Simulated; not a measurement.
## V_S in Li2S (Fm-3m), charge +1

Aim: the structure, spin and electronic states of V_S in Li2S (Fm-3m) with charge +1. The model is a cell of 192 host atoms with 1 S taken out.

Main program and level: unnamed code; plane-wave PAW DFT, PBEsol and HSE06 form with 0.3 exact exchange; relaxation and single points of a defect supercell at fixed charge in a uniform background.

This is a report of a sequence of runs, with most program output left out.

In doubt: a hybrid run on one k-point (steps 4, 5), which bears on gaps, levels and energies.

## 1. Starting point

The cell holds 191 atoms: 128 Li and 63 S. Cell: a = 15.994 Å, b = 15.994 Å, c = 15.994 Å, α = 60.0°, β = 60.0°, γ = 60.0°. It derives from Li2S (space group Fm-3m). Nearest the centre at fractional (0.500, 0.500, 0.500): Li64 at 2.45 Å, Li128 at 2.45 Å, Li125 at 2.45 Å, Li67 at 2.45 Å, Li76 at 2.45 Å, Li112 at 2.45 Å, Li80 at 2.45 Å, Li116 at 2.45 Å. The cell carries charge +1.

Screening for the image-charge correction: ε∞ = 3.96, ε0 = 7.46, computed on the host (DFPT, PBEsol).

The cell's shortest repeat is 16.0 Å.

Spin is on, and the cell's moment is fixed at 1 μB.

## 2. Geometry, PBEsol

Random displacements of about 0.05 Å break the site symmetry at the start, so that the relaxation can reach a distorted minimum if there is one. Forces are taken at the zone centre alone. The cell holds 1 electron fewer than the neutral one, with a uniform background that keeps it neutral on the whole. The electron count is odd, so at least one spin is unpaired; this run locks the moment at 1 μB.

qp1_M1.relax/input.yaml

```yaml
crystal:
  lattice:
    - [0.0, 2.82744091, 2.82744091]
    - [2.82744091, 0.0, 2.82744091]
    - [2.82744091, 2.82744091, 0.0]
  atoms:
    - { symbol: Li, position: [0.75, 0.75, 0.75] }
    - { symbol: Li, position: [0.25, 0.25, 0.25] }
    - { symbol: S, position: [0.0, 0.0, 0.0] }
  supercell: [4, 4, 4]
  defects: [{ vacancy: 128 }]
total_charge: 1
basis:
  ecutwfc: 420
  xc_grid: 2
hamiltonian:
  xc: pbesol
kpoints:
  mp_grid: { grid: [1, 1, 1] }
magnetization:
  spin_polarized: true
  initial_magnetization: 1
  spin_locking: { lock_magnetization: hard }
scf:
  occupations: { method: fixed }
  max_iter: 100
output:
  forces: true
  charged_corrections:
    epsilon: 3.96
    static_epsilon: 7.46
    defect_position: [0.5, 0.5, 0.5]
relax:
  f_tol: 0.02
  max_steps: 60
  random_displacement: { amplitude: 0.05, seed: 4419 }
checkpoint:
  write: "../qp1_M1.relax.run"
  compress: false
  write_wavefunctions: true
  write_every: 100000
```

On the command line:

```sh
$ dft run input.yaml --threads 32 --pin off --max-ram 131891MiB --backend cuda --events-out ev --progress --plain --runs-dir out
```

It took 5.9 s on 1 × NVIDIA GB200 with 32 threads of Arm Neoverse V2, shared host; peak memory 2.9 GiB; 24 s of CPU time.

Relaxation path:

```tsv
step	energy less that of the first step (eV)	largest force component (eV/Å)
1	0.0000	0.7028
2	-1.2685	0.2095
3	-1.4856	0.0124
4	-1.4856	0.0124
```

The atoms that moved most (Å, from the sites as typed, ahead of the random displacement):

```tsv
atom	dx	dy	dz	length
Li128	0.111	0.112	0.112	0.194
Li80	0.110	-0.110	-0.110	0.191
Li116	-0.110	0.109	-0.110	0.190
Li76	0.108	-0.108	0.108	0.187
Li125	-0.109	-0.106	0.109	0.187
Li112	-0.108	0.108	0.106	0.185
Li67	0.106	0.105	-0.106	0.183
Li64	-0.101	-0.101	-0.103	0.176
```

The largest force component ends at 0.0124 eV/Å, within the tolerance of 0.02 eV/Å. The energy fell by 1.49 eV, counted from the randomly displaced start.

Neighbours of the ideal centre at the end:

```tsv
atom	distance (Å)
Li64	2.625
Li67	2.633
Li112	2.633
Li125	2.635
Li76	2.636
Li116	2.639
Li80	2.640
Li128	2.642
```

## 3. Single point on the relaxed structure

This run also reports how far each state near the gap is spread, and the spin density at the nuclei.

qp1_M1.semi/input.yaml

```yaml
crystal:
  checkpoint: "../qp1_M1.relax.run"
  host: checkpoint
total_charge: 1
basis:
  ecutwfc: 420
  xc_grid: 2
hamiltonian:
  xc: pbesol
kpoints:
  mp_grid: { grid: [1, 1, 1] }
magnetization:
  spin_polarized: true
  initial_magnetization: 1
  spin_locking: { lock_magnetization: hard }
scf:
  occupations: { method: fermi_dirac, width: 0.01 }
  max_iter: 100
output:
  forces: true
  charged_corrections:
    epsilon: 3.96
    static_epsilon: 7.46
    defect_position: [0.5, 0.5, 0.5]
  eigenvalues: true
  eigenstates: { localisation: true }
  efg: {}
checkpoint:
  read: "../qp1_M1.relax.run"
  write: "../qp1_M1.semi.run"
  compress: false
  write_wavefunctions: false
  write_every: 100000
```

Elapsed: 6.5 s, on 1 × NVIDIA GB200 with 32 threads; peak memory 2.8 GiB.

States next to the filling edge at the first k-point, on the run's own zero (eigenstates.tsv). The participation number counts the atoms that a state is spread over, of 191; bands count from 0.

```tsv
spin	band	energy (eV)	occupation	participation	largest share on	share
down	374	2.119	1.00	52.4	S27	0.05
down	375	2.119	1.00	55.4	S99	0.05
down	376	2.119	1.00	53.8	S33	0.05
down	377	2.385	1.00	82.2	S3	0.02
down	378	2.385	1.00	83.3	S3	0.02
down	379	2.385	1.00	82.3	S3	0.02
down	380	4.841	0.00	16.5	Li64	0.09
down	381	5.635	0.00	181.0	Li83	0.01
down	382	5.635	0.00	181.0	Li19	0.01
down	383	5.737	0.00	157.4	Li64	0.02
down	384	6.671	0.00	184.4	Li142	0.01
up	375	2.118	1.00	55.2	S99	0.05
up	376	2.118	1.00	53.6	S33	0.05
up	377	2.384	1.00	81.8	S3	0.02
up	378	2.384	1.00	83.0	S3	0.02
up	379	2.384	1.00	81.9	S3	0.02
up	380	3.828	1.00	13.4	Li64	0.10
up	381	5.624	0.00	181.3	Li83	0.01
up	382	5.624	0.00	181.3	Li19	0.01
up	383	5.658	0.00	179.1	Li80	0.01
up	384	6.391	0.00	18.8	Li80	0.13
up	385	6.391	0.00	21.6	Li76	0.09
```

Under PBEsol at the zone centre alone, the highest filled state is spin up, spread over 13 of 191 atoms, and the lowest empty one, 1.01 eV above it, is spin down, spread over 16 of 191 atoms.

The largest moments in the atoms' spheres: Li64 0.02, Li67 0.02, Li112 0.02, Li116 0.02, Li125 0.02, Li80 0.02 μB.

Isotropic hyperfine couplings from the contact spin densities (Fermi contact term with core polarisation, no dipolar part), the largest:

```tsv
atom	isotope	distance from the centre (Å)	contact spin density (e/Å³)	A (MHz)
Li64	7Li	2.63	0.0360	9.3
Li67	7Li	2.63	0.0346	8.9
Li112	7Li	2.63	0.0345	8.9
Li125	7Li	2.63	0.0343	8.8
Li116	7Li	2.64	0.0342	8.8
Li80	7Li	2.64	0.0339	8.7
Li76	7Li	2.64	0.0339	8.7
Li128	7Li	2.64	0.0331	8.5
S120	33S	3.99	0.0461	2.3
S126	33S	3.98	0.0461	2.3
```

## 4. Relaxation, HSE06 form with 0.3 exact exchange

A change of functional changes the forces, most of all where a carrier localises, so the structure is relaxed again under HSE06 form with 0.3 exact exchange.

qp1_M1.hrelax/input.yaml

```yaml
crystal:
  checkpoint: "../qp1_M1.relax.run"
  host: checkpoint
total_charge: 1
basis:
  ecutwfc: 420
  xc_grid: 2
hamiltonian:
  xc: { preset: hse06, exx: 0.3 }
kpoints:
  mp_grid: { grid: [1, 1, 1] }
magnetization:
  spin_polarized: true
  initial_magnetization: 1
  spin_locking: { lock_magnetization: hard }
scf:
  occupations: { method: fixed }
  max_iter: 100
output:
  forces: true
  charged_corrections:
    epsilon: 3.96
    static_epsilon: 7.46
    defect_position: [0.5, 0.5, 0.5]
relax:
  f_tol: 0.03
  max_steps: 40
  escape_saddle: false
checkpoint:
  read: "../qp1_M1.relax.run"
  write: "../qp1_M1.hrelax.run"
  compress: false
  write_wavefunctions: true
  write_every: 100000
```

Wall time 18 s (1 × NVIDIA GB200 with 32 threads); peak memory 4.1 GiB.

Hardly anything moved in the relaxation; the energy changed by under 0.2 meV an atom.

The largest force component ends at 0.0126 eV/Å, within the tolerance of 0.03 eV/Å.

## 5. Single point

Exact exchange opens the gap and lessens the self-interaction that spreads bound carriers; this run is a single point that starts from the saved hybrid relaxation. This run also reports how far each state near the gap is spread, and the spin density at the nuclei.

qp1_M1.hyb/input.yaml

```yaml
crystal:
  checkpoint: "../qp1_M1.hrelax.run"
  host: checkpoint
total_charge: 1
basis:
  ecutwfc: 420
  xc_grid: 2
hamiltonian:
  xc: { preset: hse06, exx: 0.3 }
kpoints:
  mp_grid: { grid: [1, 1, 1] }
magnetization:
  spin_polarized: true
  initial_magnetization: 1
  spin_locking: { lock_magnetization: hard }
scf:
  occupations: { method: fermi_dirac, width: 0.01 }
  max_iter: 100
output:
  forces: true
  charged_corrections:
    epsilon: 3.96
    static_epsilon: 7.46
    defect_position: [0.5, 0.5, 0.5]
  eigenvalues: true
  eigenstates: { localisation: true }
  efg: {}
checkpoint:
  read: "../qp1_M1.hrelax.run"
  write: "../qp1_M1.hyb.run"
  compress: false
  write_wavefunctions: false
  write_every: 100000
```

Wall time 35 s (1 × NVIDIA GB200 with 32 threads); peak memory 4.2 GiB; 5.5 min of CPU time.

Under HSE06 form with 0.3 exact exchange at the zone centre alone the largest force component on this structure is 0.01 eV/Å.

Under HSE06 form with 0.3 exact exchange at the zone centre alone, the highest filled state is spin up, spread over 12 of 191 atoms, and the lowest empty one, 1.63 eV above it, is spin down, spread over 14 of 191 atoms.

The largest moments in the atoms' spheres: Li64 0.01, Li67 0.01, Li112 0.01, Li116 0.01, Li125 0.01, Li80 0.01 μB.

Contact couplings A = (2/3) μ0 ge μB gN μN ρs / (2S h), for each element's most abundant magnetic isotope:

```tsv
atom	isotope	distance from the centre (Å)	contact spin density (e/Å³)	A (MHz)
Li64	7Li	2.63	0.0324	8.3
Li67	7Li	2.63	0.0310	8.0
Li112	7Li	2.63	0.0308	7.9
Li125	7Li	2.63	0.0306	7.9
Li116	7Li	2.64	0.0305	7.9
```

## 6. Outcome

```yaml
charge: +1
total_moment: 1.00 μB, locked in the input
energy_gained_in_the_first_finished_relaxation_of_this_state_as_set_up: 1.49 eV, from the randomly displaced start
largest_displacement_from_the_ideal_sites_pbesol: 0.19 Å
atoms_nearest_to_the_centre_pbesol: Li 2.63, Li 2.63, Li 2.63, Li 2.63, Li 2.64, Li 2.64, Li 2.64, Li 2.64 Å
highest_filled_state_at_the_first_k_point_pbesol_zone_centre_alone: spin up, spread over 13 of 191 atoms
lowest_empty_state_at_the_first_k_point_pbesol_zone_centre_alone: 1.01 eV above it, spin down, spread over 16 of 191 atoms
largest_moment_in_an_atom_s_sphere_pbesol_zone_centre_alone: 0.02 μB on Li64, 2.6 Å from the centre; 7 or more others come within a tenth of that
largest_contact_hyperfine_coupling_pbesol_zone_centre_alone: 9.3 MHz (7Li, Li64)
highest_filled_state_at_the_first_k_point_hse06_form_with_0p3_exact_exchange_zone_centre_alone: spin up, spread over 12 of 191 atoms
lowest_empty_state_at_the_first_k_point_hse06_form_with_0p3_exact_exchange_zone_centre_alone: 1.63 eV above it, spin down, spread over 14 of 191 atoms
largest_moment_in_an_atom_s_sphere_hse06_form_with_0p3_exact_exchange_zone_centre_alone: 0.01 μB on Li64, 2.6 Å from the centre; 7 or more others come within a tenth of that
largest_contact_hyperfine_coupling_hse06_form_with_0p3_exact_exchange_zone_centre_alone: 8.3 MHz (7Li, Li64)
```

At charge +1 the cell relaxes by 1.49 eV from its start (a figure that depends in part on that start) in its first finished relaxation; after the last one (PBEsol) atoms stand up to 0.19 Å from the ideal sites; at the first k-point (PBEsol, zone centre alone) the highest filled state is spread over 13 of 191 atoms and the lowest empty one lies 1.01 eV above it. The energy fell by 1.486 eV from the randomly displaced start; against the sites as typed, Li128 ends farthest off, by 0.19 Å. The forces under HSE06 form with 0.3 exact exchange were under the tolerance (0.03 eV/Å) from the start, so no atom moved. Keep in mind (PBEsol results): PBEsol makes the gap too small and tends to spread out bound carriers.

[Logs are printed without paths, hosts, clocks, repeated set-up lines and the standing remarks that a program may print on its own settings, such as how far it seeks lower states.]

[Hosts, paths, dates, database ids (printed as entryN), source tags and the programs' standing remarks are cut or masked in the printed files.]

[A defect's name tells the site on which it was built; relaxed atoms can leave that site.]

[For some hosts the program warned that the k-mesh of the response run may be too coarse for force constants and the static dielectric constant; such warnings are not shown here.]
